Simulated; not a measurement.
# Gap against volume in glassy 72SiO2-16K2O-12SrO (mol %) (92 atoms)

Density of this cell: 2.40 g/cm³. The cell holds 92 atoms: 23 Si, 10 K, 4 Sr and 55 O. Cell: a = 11.872 Å, b = 11.289 Å, c = 11.683 Å, α = 90.0°, β = 90.8°, γ = 90.5°. The starting structure: 92 atoms (23 Si, 10 K, 4 Sr, 55 O) placed at random at 2.62 g/cm³, melted at 4000 K for 10 ps at fixed volume with the Morse and Coulomb pair potential with partial charges (Pedone, Malavasi, Menziani, Cormack and Segre, J. Phys. Chem. B 110, 11780 (2006)). Quenched from 1500 K to 300 K at 50 K/ps and fixed volume, held 10 ps at zero pressure, then minimised at fixed cell.

Calculated with an electronic-structure code: Kohn-Sham DFT, revPBE, PAW (set soft_2), plane waves; cutoff 420 eV, Γ point, fixed occupations. The relaxed cell was scaled evenly and the atoms were relaxed at each volume. The gap is that between the highest filled and the lowest empty Kohn-Sham level on the run's k-points.

| volume (Å³/atom) | gap (eV) |
| --- | --- |
| 15.996 | 2.949 |
| 16.507 | ? |
| 17.017 | 2.732 |
| 17.528 | 2.953 |
| 18.038 | 2.732 |

Task: Fit a straight line in ln V to the rows given and interpolate to the withheld row.

Worked fit:

A volume deformation potential makes the spacing linear in u = ln(V/V0), with V0 = 17.017 Å³ the relaxed volume; v is the spacing.

```
u = ln(V/V0)  v (eV)
  -0.0618761  2.9491
           0  2.7322
   0.0295585  2.9532
   0.0582697  2.7324
```

With n = 4: mean u = 0.00648804, mean v = 2.84172, Σ(u − ū)² = 0.0079293, Σ(u − ū)(v − v̄) = -0.0097192. Slope b = -0.0097192 / 0.0079293 = -1.2257; intercept a = v̄ − b ū = 2.8497.

At the withheld volume u = -0.03046, and v = a + b u.

Prediction at 16.507: 2.887 eV. The run gave 2.840 eV, so the fit is high by 0.048 eV (1.7 % of the value).

The rows follow a line only loosely (correlation 0.46 in size over all rows, under the 0.97 asked here), so the slope of -1.23 eV is a mean trend and no deformation potential. Among the rows given, the largest miss of the fit is at 17.528, by 0.14 eV (63 % of the range of the table).

Limits: The table spans 12 % in volume, wide for a linear law. Semilocal functionals tend to put gaps under measured ones. Only the Γ point is sampled. Atoms move by up to 1.9 Å in these relaxations, so the structure changes along the series. Defect or tail levels can set the spacing of a disordered cell.

Wall times in the study that this comes from, which may hold more runs than are used here (revPBE, K10Sr4Si23O55, 92 atoms, k-mesh 1×1×1, cutoff 420 eV), all on 4 threads of Intel Xeon Platinum 8488C (Sapphire Rapids), shared host:

| run | runs | wall time |
| --- | --- | --- |
| SCF and DOS | 1 | 20 s |
| relaxation of atoms | 4 | 2.1 to 11 min each |

[Logs are printed without paths, hosts, clocks, repeated set-up lines and the standing remarks that a program may print on its own settings, such as how far it seeks lower states.]

[Hosts, paths, dates, database ids (printed as entryN), source tags and the programs' standing remarks are cut or masked in the printed files.]
